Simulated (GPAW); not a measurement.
# Si K-edge XANES of Si on a C site in HfC

What would an atomic-resolution core-loss or X-ray measurement see at and around this defect? System: Si on a C site in HfC.

Calculated with GPAW 26.7.0; X-ray absorption from dipole matrix elements to empty bands, plane-wave PAW PBE, without spin-orbit coupling.

The database entry behind the starting cell differs from later determinations by our own check (about 0.2 % long), so it need not match the best structure at ambient conditions.

## 1. The structure

The cell holds 16 atoms: 8 Hf, 1 Si and 7 C. Its edges and angles: a = 6.576 Å, b = 6.576 Å, c = 6.576 Å, α = 60.0°, β = 60.0°, γ = 60.0°. It derives from HfC. Si on a C site, neutral, in a 16-site supercell of HfC.

As a file:

```xyz
16
Lattice="0.0000 4.6500 4.6500 4.6500 0.0000 4.6500 4.6500 4.6500 0.0000" Properties=species:S:1:pos:R:3 pbc="T T T"
Hf    2.3250    2.3250    2.3250
Hf    4.6500    4.6500    2.3250
Hf    4.6500    2.3250    4.6500
Hf    2.3250    4.6500    4.6500
Hf    6.9750    4.6500    4.6500
Hf    4.6500    6.9750    4.6500
Hf    4.6500    4.6500    6.9750
Hf    6.9750    6.9750    6.9750
Si    0.0000    0.0000    0.0000
C     2.3250    2.3250    0.0000
C     2.3250    0.0000    2.3250
C     0.0000    2.3250    2.3250
C     4.6500    2.3250    2.3250
C     2.3250    4.6500    2.3250
C     2.3250    2.3250    4.6500
C     4.6500    4.6500    4.6500
```

## 2. Relaxation

Bond lengths around the absorber set the edge shape, so the atoms are relaxed before any spectrum.

File relax.py:

```python
import numpy as np
from ase import Atoms
from ase.parallel import parprint, paropen
from gpaw import GPAW, PW, FermiDirac, Mixer, MixerDif, setup_paths
from ase.optimize import BFGS

atoms = Atoms('Hf8SiC7',
    cell=[[0, 4.65, 4.65],
     [4.65, 0, 4.65],
     [4.65, 4.65, 0]],
    scaled_positions=[[0.25, 0.25, 0.25],
     [0.25, 0.25, 0.75],
     [0.25, 0.75, 0.25],
     [0.75, 0.25, 0.25],
     [0.25, 0.75, 0.75],
     [0.75, 0.25, 0.75],
     [0.75, 0.75, 0.25],
     [0.75, 0.75, 0.75],
     [0, 0, 0],
     [0, 0, 0.5],
     [0, 0.5, 0],
     [0.5, 0, 0],
     [0, 0.5, 0.5],
     [0.5, 0, 0.5],
     [0.5, 0.5, 0],
     [0.5, 0.5, 0.5]],
    pbc=True)
atoms.calc = GPAW(legacy_gpaw=True, mode=PW(400, force_complex_dtype=True), xc='PBE', setups={},
    kpts={'size': (3, 3, 3), 'gamma': True}, occupations=FermiDirac(0.08),
    charge=0, mixer=Mixer(0.1, 5, 50), maxiter=150,
    convergence={'density': 0.0001, 'eigenstates': 1e-6}, txt='relax.txt')
steps = []
opt = BFGS(atoms, logfile='-')
opt.attach(lambda: steps.append([atoms.get_potential_energy(), float(np.linalg.norm(atoms.get_forces(), axis=1).max())]))
done = opt.run(fmax=0.06, steps=35)
out = dict(done=bool(done), steps=steps, frac=atoms.get_scaled_positions().tolist())
import json
with paropen('out.json', 'w') as f:
    json.dump(out, f)
```

On the command line:

```bash
$ OMP_NUM_THREADS=1 mpirun -n 4 gpaw python relax.py
```

Numbers of over 12 decimals in the logs are rounded to 6 here.

The program printed:

```text
Input parameters:
  convergence: {density: 0.0001,
                eigenstates: 1e-06}
  kpts: {gamma: True,
         size: (3, 3, 3)}
  maxiter: 150
  mixer: {backend: pulay,
          beta: 0.1,
          method: separate,
          nmaxold: 5,
          weight: 50}
  mode: {ecut: 400.0,
         force_complex_dtype: True,
         name: pw}
  occupations: {fixmagmom: False,
                name: fermi-dirac,
[...]
1    64     12.47390    0.00000
  1    65     12.61644    0.00000

Fermi level: 11.44002

No gap
No difference between direct/indirect transitions

Forces in eV/Ang:
[...]
14 C    -0.00000    0.00000   -0.00000
 15 C     0.00000   -0.00000   -0.00000
Step     Time          Energy          fmax
BFGS:    0 22:49:04     -139.189685        4.516516
BFGS:    1 22:49:15     -140.350345        1.493040
BFGS:    2 22:49:23     -140.493400        0.004559
[key lines of the parts left out:]
Converged after 11 iterations.
Dipole moment: (-0.000000, -0.000000, -0.000000) |e|*Ang
Free energy:   -140.493400
```

Wall time 39 s (4 MPI ranks of Arm Neoverse V1, shared host); peak memory 0.31 GiB.

In 2 steps the energy fell by 1302 meV (energies extrapolated to zero smearing) and the largest force to 0.005 eV/Å. Atom 5 (Hf; the text counts from 1, the script from 0) is among those that moved most, by 0.10 Å.

## 3. The field without a hole

The ground state comes first: it tells whether the system has a gap, which decides how the excited electron is treated.

File scf.py:

```python
import numpy as np
from ase import Atoms
from ase.parallel import parprint, paropen
from gpaw import GPAW, PW, FermiDirac, Mixer, MixerDif, setup_paths
from gpaw.test import gen
setup_paths.insert(0, '.')
gen('Si', name='nch1s', xcname='PBE', corehole=(1, 0, 0), write_xml=True)
from gpaw.mpi import world
world.barrier()

atoms = Atoms('Hf8SiC7',
    cell=[[0, 4.65, 4.65],
     [4.65, 0, 4.65],
     [4.65, 4.65, 0]],
    scaled_positions=[[0.25, 0.25, 0.25],
     [0.2603638, 0.2603638, 0.7396362],
     [0.2603638, 0.7396362, 0.2603638],
     [0.7396362, 0.2603638, 0.2603638],
     [0.2603638, 0.7396362, 0.7396362],
     [0.7396362, 0.2603638, 0.7396362],
     [0.7396362, 0.7396362, 0.2603638],
     [0.75, 0.75, 0.75],
     [0, 0, 0],
     [0, 0, 0.5],
     [0, 0.5, 0],
     [0.5, 0, 0],
     [0, 0.5, 0.5],
     [0.5, 0, 0.5],
     [0.5, 0.5, 0],
     [0.5, 0.5, 0.5]],
    pbc=True)
atoms.calc = calc = GPAW(legacy_gpaw=True, mode=PW(400, force_complex_dtype=True), xc='PBE', setups={8: 'nch1s'},
    kpts={'size': (5, 5, 5), 'gamma': True}, occupations=FermiDirac(0.05),
    charge=0, mixer=Mixer(0.1, 5, 50), maxiter=150,
    convergence={'density': 0.0001, 'eigenstates': 1e-6}, txt='scf.txt')
energy = atoms.get_potential_energy() + calc.get_reference_energy()
ef = calc.get_fermi_level()
out = dict(energy=energy, fermi=ef, forces=atoms.get_forces().tolist())
parprint(f'all-electron energy {energy:.4f} eV, Fermi level {ef:.4f} eV')
ev = np.array([[calc.get_eigenvalues(k, s) for k in range(len(calc.get_ibz_k_points()))] for s in range(calc.get_number_of_spins())])
out['homo'], out['lumo'], out['counts'] = ev[ev < ef].max(), ev[ev > ef].min(), sorted(set((ev < ef).sum((0, 2)).tolist()))
out['filled'] = (ev[:, 0] < ef).sum(1).tolist()
import json
with paropen('out.json', 'w') as f:
    json.dump(out, f)
```

On the command line:

```bash
$ OMP_NUM_THREADS=1 mpirun -n 4 gpaw python scf.py
```

The program printed:

```text
Input parameters:
  convergence: {density: 0.0001,
                eigenstates: 1e-06}
  kpts: {gamma: True,
         size: (5, 5, 5)}
  maxiter: 150
  mixer: {backend: pulay,
          beta: 0.1,
          method: separate,
          nmaxold: 5,
          weight: 50}
  mode: {ecut: 400.0,
         force_complex_dtype: True,
         name: pw}
  occupations: {fixmagmom: False,
                name: fermi-dirac,
                width: 0.05}
  setups: {8: nch1s}
  xc: PBE

Initialize ...

[... PAW data sets ...]

Reference energy: -3294168.663505  # eV

Spin-paired calculation

[... convergence settings ...]
Symmetries present (total): 48
  [... symmetry matrices ...]

125 k-points: 5 x 5 x 5 Monkhorst-Pack grid
10 k-points in the irreducible part of the Brillouin zone
       k-points in crystal coordinates                weights
   0:     0.00000000    0.00000000    0.00000000          1/125
   1:     0.20000000    0.20000000    0.00000000          6/125
   2:     0.20000000    0.20000000    0.20000000          8/125
   3:     0.40000000    0.20000000   -0.20000000         24/125
   4:     0.40000000    0.20000000    0.20000000         12/125
   5:     0.40000000    0.40000000   -0.40000000         24/125
   6:     0.40000000    0.40000000   -0.20000000         12/125
   7:     0.40000000    0.40000000    0.00000000          6/125
   8:     0.40000000    0.40000000    0.20000000         24/125
   9:     0.40000000    0.40000000    0.40000000          8/125

Wave functions: Plane wave expansion
  Cutoff energy: 400.000 eV
  Number of coefficients (min, max): 3639, 3695
  Pulay-stress correction: 0.000000 eV/Ang^3 (de/decut=0.000000)
  Using FFTW library
  Wavefunction extrapolation:
    Improved wavefunction reuse through dual PAW basis

Occupation numbers: Fermi-Dirac:
  width: 0.0500  # eV

Eigensolver
   Davidson(niter=2)

Densities:
  Coarse grid: 32*32*32 grid
  Fine grid: 64*64*64 grid
  Total Charge: 0.000000

Density mixing:
  Method: separate
  Backend: pulay
  Linear mixing parameter: 0.1
  old densities: 5
  Width of damping distribution: 1.1
  Damping of long wavelength oscillations: 50

[... Hamiltonian set-up ...]
Number of atoms: 16
Number of atomic orbitals: 136
Number of bands in calculation: 81
Number of valence electrons: 128
Bands to converge: occupied

... initialized

Initializing position-dependent things.

Density initialized from atomic densities
Creating initial wave functions:
  81 bands from LCAO basis set

                             Hf
                      Hf
                       Hf

                Hf    C    Hf
              C     Hf

                C     Hf
         C    Hf    C

             C
              C
       Si

Atomic positions and initial magnetic moments

Positions:
   0 Hf     2.325000    2.325000    2.325000    ( 0.0000,  0.0000,  0.0000)
   1 Hf     4.650000    4.650000    2.421383    ( 0.0000,  0.0000,  0.0000)
   2 Hf     4.650000    2.421383    4.650000    ( 0.0000,  0.0000,  0.0000)
   3 Hf     2.421383    4.650000    4.650000    ( 0.0000,  0.0000,  0.0000)
   4 Hf     6.878617    4.650000    4.650000    ( 0.0000,  0.0000,  0.0000)
   5 Hf     4.650000    6.878617    4.650000    ( 0.0000,  0.0000,  0.0000)
   6 Hf     4.650000    4.650000    6.878617    ( 0.0000,  0.0000,  0.0000)
[...]
13 C      2.325000    4.650000    2.325000    ( 0.0000,  0.0000,  0.0000)
  14 C      2.325000    2.325000    4.650000    ( 0.0000,  0.0000,  0.0000)
  15 C      4.650000    4.650000    4.650000    ( 0.0000,  0.0000,  0.0000)

Unit cell:
           periodic     x           y           z      points  spacing
  1. axis:    yes    0.000000    4.650000    4.650000    32     0.1678
  2. axis:    yes    4.650000    0.000000    4.650000    32     0.1678
  3. axis:    yes    4.650000    4.650000    0.000000    32     0.1678

  Lengths:   6.576093   6.576093   6.576093
  Angles:   60.000000  60.000000  60.000000

Effective grid spacing dv^(1/3) = 0.1831

iter:   1  -152.793972
iter:   2  -145.897050   -0.69  -0.90
iter:   3  -140.090075   +0.09  -1.02
iter:   4  -140.358214   -0.84  -1.47
iter:   5  -140.815367   -1.75  -1.53
iter:   6  -141.048988   -0.67  -1.56
iter:   7  -140.804910   -1.98  -1.83
iter:   8  -140.623383   -1.67  -1.97
iter:   9  -140.632104   -3.39  -2.64
iter:  10  -140.621251c  -3.32  -2.57
iter:  11  -140.620201c  -2.98  -2.87
iter:  12  -140.619946c  -4.31  -3.38
iter:  13  -140.619976c  -4.95  -3.69
iter:  14  -140.620041c  -5.07  -3.75
iter:  15  -140.619970c  -5.13  -3.71
iter:  16  -140.619973c  -6.91c -4.04c

Converged after 16 iterations.

Dipole moment: (-0.000000, -0.000000, -0.000000) |e|*Ang

Energy contributions relative to reference atoms: (reference = -3294168.663505)

Kinetic:       +234.579268
Potential:     -222.342134
External:        +0.000000
XC:            -149.620957
Entropy (-ST):   -0.015957
Local:           -3.228171
SIC:             +0.000000
--------------------------
Free energy:   -140.627951
Extrapolated:  -140.619973

Showing only first 2 kpts
 Kpt  Band  Eigenvalues  Occupancy
  0    62     11.56167    0.26849
  0    63     11.56170    0.26835
  0    64     12.58602    0.00000
  0    65     12.58602    0.00000

  1    62     11.25462    1.97261
  1    63     11.62140    0.08970
  1    64     11.62142    0.08967
  1    65     12.12510    0.00000

Fermi level: 11.46847

No gap
No difference between direct/indirect transitions

Forces in eV/Ang:
  0 Hf   -0.00000    0.00000    0.00000
  1 Hf    0.00000    0.00000    0.01866
  2 Hf   -0.00000    0.01866    0.00000
  3 Hf    0.01866   -0.00000   -0.00000
  4 Hf   -0.01866   -0.00000   -0.00000
  5 Hf   -0.00000   -0.01866   -0.00000
  6 Hf   -0.00000    0.00000   -0.01866
[...]
13 C     0.00000    0.00000   -0.00000
 14 C     0.00000    0.00000    0.00000
 15 C     0.00000    0.00000    0.00000
Scalar-relativistic atomic PBE calculation for Si (Silicon, Z=14)
Core hole in 1s state (1s occupation: 2.0)
450 radial gridpoints.
|------------------------------------------------|
|------------------------------------------------|
[... the atom generator's iteration count ...]

Energy contributions:
-------------------------
Kinetic:     +290.505138
XC:           -20.648327
Potential:   -559.674629
-------------------------
Total:       -289.817817

state      eigenvalue         ekin         rmax
-----------------------------------------------
1s^2.0 :   -65.623113    92.786473        0.073
2s^2.0 :    -5.126087    13.134468        0.455
2p^6.0 :    -3.511732    12.248328        0.388
3s^2.0 :    -0.397334     1.579131        1.789
3p^2.0 :    -0.149969     1.007513        2.155
-----------------------------------------------
(units: Bohr and Hartree)

Generating PAW setup
Kinetic energy of the core from tauc = 285.948705
Cutoffs:
rc(s)=2.000
rc(p)=2.000
rc(d)=2.000
rc(vbar)=1.800
rc(comp)=2.000
rc(nct)=2.000

Kinetic energy of the core states: 285.331851
Charge: 0.0
Core electrons: 10.0
Valence electrons: 4.0
Pseudo-core charge: 0.181389
Shape function alpha=2.500
Pseudo-electron charge 4.411452
state    eigenvalue         norm
--------------------------------
3s(2) :    -0.397334     1.109262
*s    :     0.602666
3p(2) :    -0.149969     1.005769
*p    :     0.850031
*d    :     0.000000
--------------------------------

Diagonalizing with gridspacing h=0.050

state   all-electron     PAW
-------------------------------
3s:      -0.397334    -0.397486
3p:      -0.149969    -0.150100
*d:                    0.031888
*f:                    0.068154
-------------------------------
all-electron energy -3294309.2835 eV, Fermi level 11.4685 eV
```

Wall time 34 s (4 MPI ranks); peak memory 0.25 GiB.

The mesh shows no gap, so the system is treated as a metal and the core electron is put at the Fermi level (neutral cell).

## 4. Reference energy of the cell

The photon energy needs a difference of total energies, so the cell and mesh of the coming hole run are first run without a hole.

Edit scf.py of step 3 so:

```diff
@@ -32,3 +32,3 @@
 atoms.calc = calc = GPAW(legacy_gpaw=True, mode=PW(400, force_complex_dtype=True), xc='PBE', setups={8: 'nch1s'},
-    kpts={'size': (5, 5, 5), 'gamma': True}, occupations=FermiDirac(0.05),
+    kpts={'size': (4, 4, 4), 'gamma': True}, occupations=FermiDirac(0.1),
     charge=0, mixer=Mixer(0.1, 5, 50), maxiter=150,
```

The program printed:

```text
Input parameters:
  convergence: {density: 0.0001,
                eigenstates: 1e-06}
  kpts: {gamma: True,
         size: (4, 4, 4)}
  maxiter: 150
  mixer: {backend: pulay,
          beta: 0.1,
          method: separate,
          nmaxold: 5,
          weight: 50}
  mode: {ecut: 400.0,
         force_complex_dtype: True,
         name: pw}
  occupations: {fixmagmom: False,
                name: fermi-dirac,
[...]
3s(2) :    -0.397334     1.109262
*s    :     0.602666
3p(2) :    -0.149969     1.005769
*p    :     0.850031
*d    :     0.000000
--------------------------------

Diagonalizing with gridspacing h=0.050

state   all-electron     PAW
-------------------------------
3s:      -0.397334    -0.397486
3p:      -0.149969    -0.150100
*d:                    0.031888
*f:                    0.068154
-------------------------------
all-electron energy -3294309.2381 eV, Fermi level 11.4712 eV
[key lines of the parts left out:]
Converged after 16 iterations.
Dipole moment: (-0.000000, -0.000000, -0.000000) |e|*Ang
Free energy:   -140.620875
Fermi level: 11.47118
```

Run time: 28 s. Hardware: 4 MPI ranks; peak memory 0.3 GiB.

Reference energy: -3294309.238 eV with the cores included.

(Part 1 of 3 ends here.)

[Banner, clock and machine lines of the logs are left out without a mark of their own.]

[Logs are printed without paths, hosts, clocks, repeated set-up lines and the standing remarks that a program may print on its own settings, such as how far it seeks lower states.]

[Hosts, paths, dates, database ids (printed as entryN), source tags and the programs' standing remarks are cut or masked in the printed files.]

[Lists of maxima count a maximum above −3 eV only where it reaches 4 % of the highest in the window and stands out from its surroundings by 2 % of it (1.5 % where it reaches 55 %); shoulders and weaker maxima are passed over, and of the rest the first, up to two pre-edge ones and the few strongest are named.]
